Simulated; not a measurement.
# Collinear magnetic orders of YCoC

Wanted: the moments of YCoC and the energy of each order that was tried.

Program: an electronic-structure code. Level of theory: LDA; plane-wave spin-polarised DFT, collinear, default PAW files, self-consistent single point. Results are calculated unless marked as measured.

## Step 1: The structure

It takes space group P4_2/mmc (No. 131, tetragonal). Conventional cell: a = 3.627 Å, b = 3.627 Å, c = 6.915 Å, α = 90.00°, β = 90.00°, γ = 90.00°. Nearest to Y lie 4 C at 2.51 Å. Nearest to Co lie 2 C at 1.81 Å. Nearest to C lie 2 Co at 1.81 Å and 4 Y at 2.51 Å. Farther neighbours are not listed.

## Step 2: Order 1, typed as ferro ++

The first start has every moment pointing the same way.

input.yaml reads:

```yaml
crystal:
  lattice:
    - [3.627138, 0.0, 0.0]
    - [0.0, 3.627138, 0.0]
    - [0.0, 0.0, 6.91468143]
  atoms:
    - { symbol: "Y", position: [0.0, 0.0, 0.75] }
    - { symbol: "Y", position: [0.0, 0.0, 0.25] }
    - { symbol: Co, position: [0.5, 0.5, 0.0], spin: 2.0 }
    - { symbol: Co, position: [0.5, 0.5, 0.5], spin: 2.0 }
    - { symbol: C, position: [0.5, 0.0, 0.5] }
    - { symbol: C, position: [0.0, 0.5, 0.0] }
magnetization:
  spin_polarized: true
kpoints:
  mp_grid: { grid: [10, 10, 6] }
hamiltonian:
  xc: lda
scf:
  occupations: { method: fermi_dirac, width: 0.1 }
  lower_state_search: "off"
checkpoint:
  write: ground.run
  compress: false
  write_wavefunctions: false
  write_every: 100000
```

Launch:

```
$ dft run input.yaml --threads 4 --pin off --max-ram 8192MiB --backend cpu --events-out ev --progress --plain --runs-dir out
```

Numbers of over 12 decimals in the logs are rounded to 6 here.

Log:

```text
Engine: dft, aarch64-unknown-linux-gnu
Pseudopotentials: kind: paw
Pseudopotential: Y, paw, valence charge 11, recommended cutoff 420 eV (normal), Y.paw
Pseudopotential: Co, paw, valence charge 17, recommended cutoff 420 eV (normal), Co.paw
Pseudopotential: C, paw, valence charge 4, recommended cutoff 420 eV (normal), C.paw
Functional definition: SPW92
  exchange = slater_x
  correlation = pw_c
Crystal: 6 atoms, lattice volume = 90.970 Å³
Basis set: ecut = 420 eV, 1775 PW (Γ)
Bands: 41, of which v1, the nominal top of the filled ones, is band 32 counted from 1 (31 counted from 0)
Symmetry: 16 space group operations
Space group: P42/mmc (ITA 131), of the structure as read, at distance tolerance 4.5e-5 Å
Magnetic group: BNS 131.435 (UNI 1095), of the structure as read, at distance tolerance 4.5e-5 Å
k-points: 84 of 600
Non-local potential: Y, projectors of the file, l = 0: 3, l = 1: 2, l = 2: 2, l = 3: 1
Non-local potential: Co, projectors of the file, l = 0: 3, l = 1: 2, l = 2: 3, l = 3: 1
Non-local potential: C, projectors of the file, l = 0: 2, l = 1: 2, l = 2: 1
PAW form: soft (Blöchl's): semilocal exchange-correlation on the pseudo side does not see the compensation charge
PAW frozen core: Y, regenerated for the run's functional, and the local potential with it (the file was generated under x = pbe(κ = 0.804, μ = 0.219515), c = pbe(β = 0.066725))
PAW frozen core: Co, regenerated for the run's functional, and the local potential with it (the file was generated under x = pbe(κ = 0.804, μ = 0.219515), c = pbe(β = 0.066725))
PAW frozen core: C, regenerated for the run's functional, and the local potential with it (the file was generated under x = pbe(κ = 0.804, μ = 0.219515), c = pbe(β = 0.066725))
PAW one-centre angular grid: Y, 590 points (default); XC on 64 Gauss nodes
PAW one-centre angular grid: Co, 590 points (default); XC on 64 Gauss nodes
PAW one-centre angular grid: C, 110 points (default); XC on 64 Gauss nodes
Initial density: superposition of atomic densities (chi_scale 0.1, normalization cell, long waves kept (reshape's long-wave potential 0.00 eV rms))
Starting moments: Σ|m| = 4 μB on 2 of 6 sites
Initial wavefunctions: pseudopotential atomic-orbital guess
Functional: x = slater, c = lda
SCF iter   1: F=—  HF=-18106.577852 eV  |F-HF|=—  |Δ(HF+E_count)|=         —  Δρ=1.03e-1 (↑1.03e-1 ↓5.53e-2)  dr2=1.66e1  dr2_m=8.73e-1  M=2.377 μB ∫|m|=3.123 μB  β_m=0.30  ethr=3.10e-3  ⟨swp⟩=5.8  Hψ=24275  notcnv=0
preconditioner: auto → Kerker (q_TF=auto, 2.573 Å⁻¹)  [metal: Δε(μ)=0.025 eV  Ē_g=11.423 eV  σ=0.100 eV  W_gap=0.06  n_scr=28 (ndim 8)  ℏωp=25.8 eV  f_vac=0.000  D(μ)=3.89/eV (n_scr^D=38)]
spin=Collinear: Kerker preconditioning applied to the charge; magnetization (m = ρ↑ − ρ↓) channel mixes plain (no charge-response kernel on spin).
SCF iter   2: F=—  HF=-18105.508722 eV  |F-HF|=—  |Δ(HF+E_count)|=    1.07e0  Δρ=1.11e-1 (↑2.51e-2 ↓1.11e-1)  dr2=8.76e0  dr2_m=3.10e0  M=1.408 μB ∫|m|=1.796 μB  β_m=0.30  ethr=3.10e-3  ⟨swp⟩=3.0  Hψ=15691  notcnv=0  defer=48
SCF iter   3: F=—  HF=-18104.898386 eV  |F-HF|=—  |Δ(HF+E_count)|=   6.10e-1  Δρ=4.55e-2 (↑4.55e-2 ↓3.10e-2)  dr2=1.37e0  dr2_m=9.46e-1  M=1.619 μB ∫|m|=2.140 μB  β_m=0.30  ethr=3.10e-3  ⟨swp⟩=2.1  Hψ=11404  notcnv=0  defer=151
SCF iter   4: F=—  HF=-18104.663100 eV  |F-HF|=—  |Δ(HF+E_count)|=   2.35e-1  Δρ=3.70e-2 (↑2.85e-2 ↓3.70e-2)  dr2=2.76e-1  dr2_m=8.51e-1  M=1.402 μB ∫|m|=1.900 μB  β_m=0.30  ethr=2.14e-3  ⟨swp⟩=2.3  Hψ=10884  notcnv=0  defer=155
SCF iter   5: F=—  HF=-18104.670713 eV  |F-HF|=—  |Δ(HF+E_count)|=   7.61e-3  Δρ=2.62e-2 (↑2.53e-2 ↓2.62e-2)  dr2=3.71e-2  dr2_m=5.50e-1  M=1.333 μB ∫|m|=1.810 μB  β_m=0.30  ethr=4.31e-4  ⟨swp⟩=2.2  Hψ=11295  notcnv=0  defer=115
SCF iter   6: F=—  HF=-18104.695998 eV  |F-HF|=—  |Δ(HF+E_count)|=   2.53e-2  Δρ=2.21e-2 (↑2.21e-2 ↓2.06e-2)  dr2=3.40e-3  dr2_m=3.79e-1  M=1.265 μB ∫|m|=1.717 μB  β_m=0.30  ethr=5.80e-5  ⟨swp⟩=2.0  Hψ=9129  notcnv=0  defer=115
SCF iter   7: F=—  HF=-18104.723149 eV  |F-HF|=—  |Δ(HF+E_count)|=   2.72e-2  Δρ=1.90e-2 (↑1.90e-2 ↓1.75e-2)  dr2=1.85e-3  dr2_m=2.76e-1  M=1.198 μB ∫|m|=1.622 μB  β_m=0.30  ethr=5.31e-6  ⟨swp⟩=2.0  Hψ=13004  notcnv=0  defer=115
SCF iter   8: F=—  HF=-18104.740266 eV  |F-HF|=—  |Δ(HF+E_count)|=   1.71e-2  Δρ=1.63e-2 (↑1.63e-2 ↓1.57e-2)  dr2=4.52e-4  dr2_m=2.12e-1  M=1.133 μB ∫|m|=1.527 μB  β_m=0.30  ethr=2.88e-6  ⟨swp⟩=2.0  Hψ=9264  notcnv=0  defer=115
SCF iter   9: F=—  HF=-18104.752810 eV  |F-HF|=—  |Δ(HF+E_count)|=   1.25e-2  Δρ=1.40e-2 (↑1.40e-2 ↓1.39e-2)  dr2=1.22e-4  dr2_m=1.62e-1  M=1.077 μB ∫|m|=1.445 μB  β_m=0.30  ethr=7.06e-7  ⟨swp⟩=2.0  Hψ=12323  notcnv=0  defer=115
Mixer restart at iter 9: flushing history
spin-set hold released at iteration 9 (site moments contracting): the magnetisation degrees of freedom join the quasi-Newton model from the next iteration; the mixer history was flushed
[...]
SCF iter  23: F=—  HF=-18104.804240 eV  |F-HF|=—  |Δ(HF+E_count)|=   7.21e-7  Δρ=1.44e-5 (↑1.44e-5 ↓1.10e-5)  dr2=4.43e-7  dr2_m=2.81e-9  M=0.052 μB ∫|m|=0.063 μB  β_m=0.98  ethr=1.05e-9  ⟨swp⟩=3.0  Hψ=14775  notcnv=0  defer=116
iter 24 did not close the SCF: its close was put off for a magnetic moment that had not settled (scf_convergence_deferred on its scf_iter line)
SCF iter  24: F=-18104.804240 eV  HF=-18104.804240 eV  |F-HF|=6.26e-8  |Δ(HF+E_count)|=   1.57e-7  Δρ=6.51e-6 (↑6.51e-6 ↓4.43e-6)  dr2=6.89e-8  dr2_m=1.13e-9  M=0.041 μB ∫|m|=0.050 μB  β_m=0.99  ethr=1.56e-10  ⟨swp⟩=1.2  Hψ=21332  notcnv=0
iter 25 did not close the SCF: its close was put off for a magnetic moment that had not settled (scf_convergence_deferred on its scf_iter line)
SCF iter  25: F=-18104.804240 eV  HF=-18104.804240 eV  |F-HF|=2.31e-8  |Δ(HF+E_count)|=   1.13e-7  Δρ=3.72e-6 (↑3.72e-6 ↓2.68e-6)  dr2=2.60e-8  dr2_m=2.78e-10  M=0.027 μB ∫|m|=0.034 μB  β_m=1.00  ethr=1.08e-10  ⟨swp⟩=1.0  Hψ=22734  notcnv=0
iter 26 did not close the SCF: its close was put off for a magnetic moment that had not settled (scf_convergence_deferred on its scf_iter line)
SCF iter  26: F=-18104.804240 eV  HF=-18104.804240 eV  |F-HF|=8.77e-9  |Δ(HF+E_count)|=   2.39e-8  Δρ=2.34e-6 (↑2.34e-6 ↓1.60e-6)  dr2=9.82e-9  dr2_m=1.38e-10  M=0.022 μB ∫|m|=0.027 μB  β_m=1.00  ethr=4.07e-11  ⟨swp⟩=1.0  Hψ=22553  notcnv=0
iter 27 did not close the SCF: its close was put off for a magnetic moment that had not settled (scf_convergence_deferred on its scf_iter line)
SCF iter  27: F=-18104.804240 eV  HF=-18104.804240 eV  |F-HF|=1.00e-8  |Δ(HF+E_count)|=   1.23e-8  Δρ=2.29e-6 (↑2.29e-6 ↓1.68e-6)  dr2=1.08e-8  dr2_m=8.43e-11  M=0.019 μB ∫|m|=0.023 μB  β_m=0.98  ethr=1.53e-11  ⟨swp⟩=1.0  Hψ=22607  notcnv=0
SCF iter  28: F=-18104.804240 eV  HF=-18104.804240 eV  |F-HF|=2.81e-9  |Δ(HF+E_count)|=   1.72e-8  Δρ=1.36e-6 (↑1.36e-6 ↓1.10e-6)  dr2=3.09e-9  dr2_m=2.42e-11  M=0.012 μB ∫|m|=0.014 μB  ethr=1.53e-11  ⟨swp⟩=1.0  Hψ=25129  notcnv=0
SCF 1 converged in 28 iterations: F = -18104.804240 eV  dr2 = 3.09e-9
  greatest PAW one-centre occupation: 1.001 electrons in one spin orbital (limit 2), on the Co atom at site 3 (counted from 0), in its partial waves of l = 1
SCF converged after 28 iterations
Magnetization: 0.0116 μB (32.0058 up, 31.9942 down)
Absolute magnetization: 0.0143 μB (∫|ρ↑−ρ↓|, with the PAW one-centre terms)
Spin contamination: 0.0000 ħ² per cell (⟨S²⟩ above its minimum at these occupations)
Per-site moments (μB) at R_I (Å): [(-0.000133621, 1.033503), (-0.000133621, 1.033503), (0.00561487, 0.7480972125), (0.00561487, 0.7480972125), (5.726511713768906e-6, 0.7480972125), (5.726511713207015e-6, 0.7480972125)]
Free energy (F): -18104.804240 eV
Harris-Foulkes:  -18104.804240 eV  (|F-HF|=2.81e-9)
Internal energy: -18104.650501 eV  (E = F + TS)
E sigma→0 (E₀):  -18104.727371 eV
Entropy (-TS):   -0.153739 eV (-25.623 meV/atom)
Fermi energy:    11.935322 eV
--- Per-component energies (eV) ---
  E_band       = -826.865661
  E_kinetic    = 1698.423174
  E_local      = -8881.375042  (includes V_loc(G=0)·N_el)
  E_nonlocal   = 1077.513478
  E_hartree    = 3653.969916
  E_xc         = -755.776124
  E_vxc        = -927.168963  (∫ρ·V_xc dr)
  E_paw        = -8533.710584  (= ΣΔE_a)
  E_vpaw       = -1102.203226  (= ΣTr[D̂ρ^β])
  E_aug_tail   = 0.000103  (compensation charges beyond the density's cutoff)
  E_ewald      = -6365.316760
  E_core_change = 1.621338  (= ΣΔE_core)
  E_smearing   = -0.153739  (= −TS)
  E_closure    = 0.000000  (closes the sum)
  Σ components = -18104.804240   (vs F -18104.804240, Δ=0.00e0)
```

Run time: 28 s. Hardware: 4 threads of Arm Neoverse V1, shared host; peak memory 0.71 GiB; 1.7 min of CPU time.

The column dr2 measures how far the density is from self-consistency, as an energy; F and HF (Harris–Foulkes) agree once it is small.

Site moment by atom:

| atom | site moment (μB) |
| --- | --- |
| Y1 | -0.0001 |
| Y2 | -0.0001 |
| Co3 | 0.0056 |
| Co4 | 0.0056 |
| C5 | 0.0000 |
| C6 | 0.0000 |

The run ends non-magnetic by the rule used here (no moment over 0.15 μB; the largest is 0.006).

## Step 3: Order 2, typed as antiferro +−

Now an order with opposed moments, at the same cutoff and smearing.

input.yaml, as its differences from that of step 2:

```diff
@@ -9,3 +9,3 @@
     - { symbol: Co, position: [0.5, 0.5, 0.0], spin: 2.0 }
-    - { symbol: Co, position: [0.5, 0.5, 0.5], spin: 2.0 }
+    - { symbol: Co, position: [0.5, 0.5, 0.5], spin: -2.0 }
     - { symbol: C, position: [0.5, 0.0, 0.5] }
```

Log:

```text
[...]
Crystal: 6 atoms, lattice volume = 90.970 Å³
Basis set: ecut = 420 eV, 1775 PW (Γ)
Bands: 41, of which v1, the nominal top of the filled ones, is band 32 counted from 1 (31 counted from 0)
Symmetry: 8 space group operations
[...]
k-points: 144 of 600
[...]
Starting moments: Σ|m| = 4 μB on 2 of 6 sites
Starting magnetic order: altermagnet, d-wave, planar spin-momentum locking; spin-degenerate planes through Γ normal to [1 -1 0], [1 1 0] of the run's lattice
[...]
SCF iter   1: F=—  HF=-18106.417381 eV  |F-HF|=—  |Δ(HF+E_count)|=         —  Δρ=8.51e-2 (↑8.51e-2 ↓8.51e-2)  dr2=1.61e1  dr2_m=1.34e0  M=0.000 μB ∫|m|=2.744 μB  β_m=0.30  ethr=3.10e-3  ⟨swp⟩=5.8  Hψ=42356  notcnv=0  defer=5
[...]
SCF iter  22: F=-18104.804240 eV  HF=-18104.804240 eV  |F-HF|=1.10e-9  |Δ(HF+E_count)|=  4.22e-10  Δρ=6.65e-7 (↑6.65e-7 ↓6.56e-7)  dr2=1.34e-9  dr2_m=1.35e-11  M=-0.001 μB ∫|m|=0.001 μB  ethr=1.14e-11  ⟨swp⟩=1.0  Hψ=24548  notcnv=0
SCF 1 converged in 22 iterations: F = -18104.804240 eV  dr2 = 1.34e-9
[...]
SCF converged after 22 iterations
Magnetization: -0.0008 μB (31.9996 up, 32.0004 down)
Absolute magnetization: 0.0010 μB (∫|ρ↑−ρ↓|, with the PAW one-centre terms)
[...]
Per-site moments (μB) at R_I (Å): [(9.25072410431186e-6, 1.033503), (9.250724104307203e-6, 1.033503), (-0.000392431, 0.7480972125), (-0.000385091, 0.7480972125), (-7.99551208277016e-7, 0.7480972125), (-1.3804271609176908e-8, 0.7480972125)]
Free energy (F): -18104.804240 eV
[...]
Internal energy: -18104.650498 eV  (E = F + TS)
E sigma→0 (E₀):  -18104.727369 eV
Entropy (-TS):   -0.153742 eV (-25.624 meV/atom)
Fermi energy:    11.935311 eV
[...]
```

Wall time 31 s (4 threads); peak memory 0.96 GiB.

Site moment by atom:

| atom | site moment (μB) |
| --- | --- |
| Y1 | 0.0000 |
| Y2 | 0.0000 |
| Co3 | -0.0004 |
| Co4 | -0.0004 |
| C5 | 0.0000 |
| C6 | 0.0000 |

The run ends non-magnetic by the rule used here (no moment over 0.15 μB; the largest is 0.000).

## Step 4: Summary of results

| Quantity | Value |
| --- | --- |
| lowest state found | non-magnetic |
| starts that kept a moment | 0 of 2 |

In words: None of the 2 starts keeps a moment, so these runs find no magnetism at this level; orders in larger cells may still exist. The runs' energies spread over under 0.001 meV an atom.

**Limits.** Only free energies at a smearing of 0.1 eV are compared; with states at the Fermi level the differences shift at zero width. Only 1 distinct collinear end states were compared; further patterns, canted and longer-period orders are not in the ranking. The cell is a computed entry of a database, at its computed volume; whether it is the phase that this substance takes at low temperature was not checked, so the results belong to this structure alone. The program's own search for lower states was off in the run that this rests on.

[Logs and program files are shortened in this print: banners, set-up blocks, solver, clock and traceback lines can be left out without a mark of their own.]

[Logs are printed without paths, hosts, clocks, repeated set-up lines and the standing remarks that a program may print on its own settings, such as how far it seeks lower states.]

[Hosts, paths, dates, database ids (printed as entryN), source tags and the programs' standing remarks are cut or masked in the printed files.]

[Where a cell is said to come from a database of computed structures, the database is the Materials Project.]
